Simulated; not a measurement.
## Debugging a many-body input for ZnS2 (Pa-3)

What is wrong with this input for ZnS2 (Pa-3)?

Method: G0W0 on LDA, plane waves, PAW.

## 1. Starting point

The structure is cubic, space group Pa-3 (No. 205). Conventional cell: a = 5.945 Å, b = 5.945 Å, c = 5.945 Å, α = 90.00°, β = 90.00°, γ = 90.00°. Zn has 6 S at 2.52 Å nearest. Nearest to S lie 1 S at 2.06 Å and 3 Zn at 2.52 Å. Farther neighbours and most contacts between anions are not listed.

The cell and positions are those that the Materials Project relaxed with its own functionals (PBE, PBE+U or r2SCAN), kept fixed. The default PAW set here is soft_2. Its files were made with PBE.

## 2. First try

Contents of input.yaml:

```yaml
crystal:
  lattice:
    - [5.94543046, 0.0, 0.0]
    - [0.0, 5.94543046, 0.0]
    - [0.0, 0.0, 5.94543046]
  atoms:
    - { symbol: Zn, position: [0.5, 0.5, 0.0] }
    - { symbol: Zn, position: [0.5, 0.0, 0.5] }
    - { symbol: Zn, position: [0.0, 0.5, 0.5] }
    - { symbol: Zn, position: [0.0, 0.0, 0.0] }
    - { symbol: S, position: [0.10024639, 0.89975361, 0.39975361] }
    - { symbol: S, position: [0.89975361, 0.39975361, 0.10024639] }
    - { symbol: S, position: [0.39975361, 0.10024639, 0.89975361] }
    - { symbol: S, position: [0.60024639, 0.60024639, 0.60024639] }
    - { symbol: S, position: [0.89975361, 0.10024639, 0.60024639] }
    - { symbol: S, position: [0.10024639, 0.60024639, 0.89975361] }
    - { symbol: S, position: [0.60024639, 0.89975361, 0.10024639] }
    - { symbol: S, position: [0.39975361, 0.39975361, 0.39975361] }
kpoints:
  mp_grid: { grid: [2, 2, 2] }
hamiltonian:
  xc: lda
scf:
  occupations: { method: fixed }
gw:
  n_empty_bands: 341
  ecut_chi: 10
  qp_bands: [v4, c4]
  qp_kpoints: band_edges
  screening: { model: contour_deformation }
```

The run is started by

```bash
> dft run input.yaml --threads 4 --pin off --max-ram 18432MiB --backend cpu --events-out ev --progress --plain --runs-dir out
```

Numbers of over 12 decimals in the logs are rounded to 6 here.

Log:

```text
Engine: dft, aarch64-unknown-linux-gnu
Pseudopotentials: kind: paw
Pseudopotential: Zn, paw, valence charge 12, recommended cutoff 420 eV (normal), Zn.paw
Pseudopotential: S, paw, valence charge 6, recommended cutoff 420 eV (normal), S.paw
Functional definition: SPW92
  exchange = slater_x
  correlation = pw_c
Crystal: 12 atoms, lattice volume = 210.160 Å³
Basis set: ecut = 420 eV, 4067 PW (Γ)
Bands: 60, of which v1, the nominal top of the filled ones, is band 48 counted from 1 (47 counted from 0)
Symmetry: 24 space group operations
Space group: Pa-3 (ITA 205), of the structure as read, at distance tolerance 5.9e-5 Å
k-points: 4 of 8
Non-local potential: Zn, projectors of the file, l = 0: 2, l = 1: 2, l = 2: 3, l = 3: 1
Non-local potential: S, projectors of the file, l = 0: 2, l = 1: 2, l = 2: 2
PAW form: soft (Blöchl's): semilocal exchange-correlation on the pseudo side does not see the compensation charge
PAW frozen core: Zn, regenerated for the run's functional, and the local potential with it (the file was generated under x = pbe(κ = 0.804, μ = 0.219515), c = pbe(β = 0.066725))
PAW frozen core: S, regenerated for the run's functional, and the local potential with it (the file was generated under x = pbe(κ = 0.804, μ = 0.219515), c = pbe(β = 0.066725))
PAW one-centre angular grid: Zn, 590 points (default); XC on 64 Gauss nodes
PAW one-centre angular grid: S, 110 points (default); XC on 64 Gauss nodes
Initial density: superposition of atomic densities (neutral atoms: chi_scale 0, normalization atom), corrected by the library's trained network
Initial wavefunctions: pseudopotential atomic-orbital guess
Functional: x = slater, c = lda
SCF iter   1: F=—  HF=-19946.332267 eV  |F-HF|=—  |Δ(HF+E_count)|=         —  Δρ=6.79e-3  dr2=8.00e-2  ethr=1.77e-3  ⟨swp⟩=5.2  Hψ=939  notcnv=0  defer=34
preconditioner: auto → Resta (q_TF=auto, 2.394 Å⁻¹)  ε∞=7.1  [insulator: Δε(μ)=1.618 eV  Ē_g=10.195 eV  n_scr=56 (ndim 8)  ℏωp=25.1 eV  f_vac=0.000  ε∞_Penn≈7.1]
SCF iter   2: F=—  HF=-19946.312530 eV  |F-HF|=—  |Δ(HF+E_count)|=   1.97e-2  Δρ=3.30e-3  dr2=2.21e-2  ethr=8.33e-5  ⟨swp⟩=3.0  Hψ=464  notcnv=0  defer=36
SCF iter   3: F=—  HF=-19946.308380 eV  |F-HF|=—  |Δ(HF+E_count)|=   4.15e-3  Δρ=2.00e-3  dr2=4.01e-3  ethr=2.30e-5  ⟨swp⟩=2.5  Hψ=394  notcnv=0  defer=36
SCF iter   4: F=—  HF=-19946.305828 eV  |F-HF|=—  |Δ(HF+E_count)|=   2.55e-3  Δρ=3.45e-4  dr2=1.47e-4  ethr=4.18e-6  ⟨swp⟩=2.0  Hψ=389  notcnv=0  defer=33
SCF iter   5: F=—  HF=-19946.305835 eV  |F-HF|=—  |Δ(HF+E_count)|=   7.35e-6  Δρ=5.41e-5  dr2=6.53e-6  ethr=1.53e-7  ⟨swp⟩=2.8  Hψ=417  notcnv=0  defer=23
SCF iter   6: F=—  HF=-19946.305837 eV  |F-HF|=—  |Δ(HF+E_count)|=   1.05e-6  Δρ=1.81e-5  dr2=7.22e-7  ethr=6.80e-9  ⟨swp⟩=2.0  Hψ=393  notcnv=0  defer=23
SCF iter   7: F=-19946.305837 eV  HF=-19946.305837 eV  |F-HF|=1.81e-9  |Δ(HF+E_count)|=   1.91e-7  Δρ=2.95e-6  dr2=1.77e-8  ethr=1.04e-10  ⟨swp⟩=11.8  Hψ=931  notcnv=0
SCF 1 converged in 7 iterations: F = -19946.305837 eV  dr2 = 1.77e-8
[...]
NSCF: frozen V_eff on 4 k-points
G₀W₀ screening: q 1/4
[... further progress lines ...]
SCF converged after 7 iterations
Free energy (F): -19946.305837 eV
Harris-Foulkes:  -19946.305837 eV  (|F-HF|=1.81e-9)
Internal energy: -19946.305837 eV  (E = F + TS)
E sigma→0 (E₀):  -19946.305837 eV
Fermi energy:    7.937155 eV
--- Per-component energies (eV) ---
  E_band       = 116.685207
  E_kinetic    = 1383.925104
  E_local      = -8192.238953  (includes V_loc(G=0)·N_el)
  E_nonlocal   = 2712.152437
  E_hartree    = 3389.050882
  E_xc         = -1309.804059
  E_vxc        = -913.452817  (∫ρ·V_xc dr)
  E_paw        = -11584.323699  (= ΣΔE_a)
  E_vpaw       = -1651.799791  (= ΣTr[D̂ρ^β])
  E_aug_tail   = -0.001438  (compensation charges beyond the density's cutoff)
  E_ewald      = -6352.520257
  E_core_change = 7.454146  (= ΣΔE_core)
  E_smearing   = -0.000000  (= −TS)
  E_closure    = 0.000000  (closes the sum)
  Σ components = -19946.305837   (vs F -19946.305837, Δ=0.00e0)
--- Band table (eV) ---
  k-point 0: bands = [... 44 lower, 7.2139, 7.2139, 7.9372, 7.9372, 9.5717, 10.0776, 10.7091, 10.7091, ... 8 higher]
  k-point 1: bands = [... 44 lower, 6.1030, 6.1030, 7.7150, 7.7150, 9.7446, 9.7446, 9.8002, 9.8002, ... 8 higher]
  k-point 2: bands = [... 44 lower, 6.2640, 6.2640, 6.2640, 6.2640, 9.6002, 9.6002, 9.6002, 9.6002, ... 8 higher]
  k-point 3: bands = [... 44 lower, 5.5703, 5.5703, 5.5703, 5.5703, 9.7672, 9.7672, 9.7672, 9.7672, ... 8 higher]
--- G₀W₀: contour deformation, 6 samples at zero and on the imaginary axis and 1 off it, 8 q-points, 341 empty bands' worth ---
  eigenvalues of the whole cell's RPA ε∞ on this k-mesh (on a slab, of 1 + 4πα/V) = 10.5711, 10.5711, 10.5711; static W/v taken at q = 0 is 0.094598
  bands read: the sum over 389 bands ends inside a degenerate multiplet in 4 slots, whose members it reads at an even weight; the widest, k=2: bands 389 to 392 (counted from 1) at 1/4 each
  gw.qp_kpoints: band_edges: 4 of 4 stored k-points solved, in 1 pass; an edge of the gap read off the rows below is read off those points alone
    ik  band        ε_KS         Σx   Σc(E_QP)       V_xc       Z   E_QP_lin       E_QP  E_QP is
     0    45      7.2139   -21.1991     2.6723   -18.3129  0.8031     6.9993     7.0000  root
     0    46      7.2139   -21.1991     2.6723   -18.3129  0.8031     6.9993     7.0000  root
     0    47      7.9372   -21.7102     2.6721   -18.9695  0.8083     7.8686     7.8686  root
     0    48      7.9372   -21.7102     2.6721   -18.9695  0.8083     7.8686     7.8686  root
     0    49      9.5717    -8.6448    -3.8289   -13.8342  0.8007    10.9783    10.9322  root
     0    50     10.0776   -10.7043    -3.7479   -16.1628  0.8118    11.8345    11.7881  root
     0    51     10.7091   -10.2869    -4.1434   -15.9788  0.7803    12.3263    12.2575  root
     0    52     10.7091   -10.2869    -4.1434   -15.9788  0.7803    12.3263    12.2575  root
     1    45      6.1030   -20.5287     2.9442   -17.4775  0.7965     5.9963     5.9961  root
     1    46      6.1030   -20.5287     2.9442   -17.4775  0.7965     5.9963     5.9961  root
     1    47      7.7150   -20.9845     2.6020   -18.3555  0.8072     7.6880     7.6880  root
     1    48      7.7150   -20.9845     2.6020   -18.3555  0.8072     7.6880     7.6880  root
     1    49      9.7446   -10.1632    -3.7267   -15.2373  0.8037    11.1388    11.0920  root
     1    50      9.7446   -10.1632    -3.7267   -15.2373  0.8037    11.1388    11.0920  root
[...]
3    48      5.5703   -17.4504     3.0224   -14.5785  0.7874     5.7209     5.7209  root
     3    49      9.7672    -9.5993    -3.6373   -14.6200  0.8078    11.1967    11.1506  root
     3    50      9.7672    -9.5993    -3.6373   -14.6200  0.8078    11.1967    11.1506  root
     3    51      9.7672    -9.5993    -3.6373   -14.6200  0.8078    11.1967    11.1506  root
     3    52      9.7672    -9.5993    -3.6373   -14.6200  0.8078    11.1967    11.1506  root
```

Wall time 21 s (4 threads of Arm Neoverse V1, shared host); peak memory 1.7 GiB; 79 s of CPU time.

**What went wrong?**

The run ended normally, though the input holds a fault or crude settings.

The fault: screening cutoff of 10 eV. Nearly all local fields and short-range correlation are left out.

It printed a gap of 3.06 eV, which is an artefact of the settings.

## 3. A better input

Now the one-shot GW correction: screening in the RPA, then the self-energy of the levels asked for.

Changes to input.yaml since step 2:

```diff
@@ -25,4 +25,4 @@
 gw:
-  n_empty_bands: 341
-  ecut_chi: 10
+  n_empty_bands: 448
+  ecut_chi: 96
   qp_bands: [v4, c4]
```

Log:

```text
[...]
Crystal: 12 atoms, lattice volume = 210.160 Å³
Basis set: ecut = 420 eV, 4067 PW (Γ)
Bands: 60, of which v1, the nominal top of the filled ones, is band 48 counted from 1 (47 counted from 0)
Symmetry: 24 space group operations
[...]
k-points: 4 of 8
[...]
SCF iter   1: F=—  HF=-19946.332267 eV  |F-HF|=—  |Δ(HF+E_count)|=         —  Δρ=6.79e-3  dr2=8.00e-2  ethr=1.77e-3  ⟨swp⟩=5.2  Hψ=939  notcnv=0  defer=34
[...]
SCF iter   7: F=-19946.305837 eV  HF=-19946.305837 eV  |F-HF|=1.81e-9  |Δ(HF+E_count)|=   1.91e-7  Δρ=2.95e-6  dr2=1.77e-8  ethr=1.04e-10  ⟨swp⟩=11.8  Hψ=931  notcnv=0
SCF 1 converged in 7 iterations: F = -19946.305837 eV  dr2 = 1.77e-8
[...]
NSCF: frozen V_eff on 4 k-points
G₀W₀ screening: q 1/4
[... further progress lines ...]
SCF converged after 7 iterations
Free energy (F): -19946.305837 eV
[...]
Internal energy: -19946.305837 eV  (E = F + TS)
[...]
0    45      7.2139   -21.1991     2.4942   -18.3129  0.7523     6.8192     6.8219  root
     0    46      7.2139   -21.1991     2.4942   -18.3129  0.7523     6.8192     6.8219  root
     0    47      7.9372   -21.7102     2.3941   -18.9695  0.7548     7.5888     7.5905  root
     0    48      7.9372   -21.7102     2.3941   -18.9695  0.7548     7.5888     7.5905  root
     0    49      9.5717    -8.6448    -4.4928   -13.8342  0.7569    10.2779    10.2682  root
     0    50     10.0776   -10.7043    -4.6234   -16.1628  0.7713    10.9251    10.9126  root
     0    51     10.7091   -10.2869    -4.9189   -15.9788  0.7296    11.4919    11.4820  root
     0    52     10.7091   -10.2869    -4.9189   -15.9788  0.7296    11.4919    11.4820  root
[...]
3    49      9.7672    -9.5993    -4.3096   -14.6200  0.7705    10.4873    10.4783  root
     3    50      9.7672    -9.5993    -4.3096   -14.6200  0.7705    10.4873    10.4783  root
     3    51      9.7672    -9.5993    -4.3096   -14.6200  0.7705    10.4873    10.4783  root
     3    52      9.7672    -9.5993    -4.3096   -14.6200  0.7705    10.4873    10.4783  root
[key lines of the parts left out:]
Fermi energy:    7.937155 eV
```

It took 56 s on 4 threads; peak memory 2.3 GiB; 3.7 min of CPU time.

This step gave:

```yaml
bands_summed: 496
rpa_eps_infinity_on_this_mesh_eigenvalues: 9.657, 9.657, 9.657
plane_waves_in_the_screening_matrix: 461
q_points_in_the_mesh: 8
g0w0_gap_on_the_mesh: 2.678 eV
k_of_the_valence_top: 0, 0, 0
k_of_the_conduction_bottom: 0, 0, 0
starting_gap_on_the_mesh: 1.635 eV
z_at_the_valence_top: 0.7548
z_at_the_conduction_bottom: 0.7569
least_direct_g0w0_gap_on_the_computed_points: 2.678 eV
```

The gap on the mesh goes from 1.63 eV to 2.68 eV, a correction of +1.04 eV. Between the two edge states, bare exchange in place of the xc potential would open the gap by 7.93 eV, and correlation takes back 6.89 eV.

## 4. Summary of results

| Quantity | Value |
| --- | --- |
| first try | converged after 21 s |
| better run | G0W0 gap on the mesh 2.68 eV (2×2×2 mesh, 448 empty bands, screening to 96 eV) |

**Reading.** The second run differs in: empty bands and screening cutoff (eV). Bands and cutoff are finite, so the gap is not at the basis limit. The miss can reach some tenths of an eV and take either sign; the mesh is an error of its own. The 2×2×2 mesh is coarse for this cell (its supercell is 12 Å along the shortest edge). The RPA ε∞ on it, from the LDA start, is 9.66; such meshes misread the long-range screening, most where the gap is narrow.

[Paths, hosts, dates, memory and timing lines, banners, echoed tables and standing remarks are left out of the program output.]

[Logs are printed without paths, hosts, clocks, repeated set-up lines and the standing remarks that a program may print on its own settings, such as how far it seeks lower states.]

[Runs of the session that timed out or met a known fault of the program may be left out.]

[Cells called generated may have been cut or substituted from an entry of the Crystallography Open Database or the Materials Project.]

[Hosts, paths, dates, database ids (printed as entryN), source tags and the programs' standing remarks are cut or masked in the printed files.]
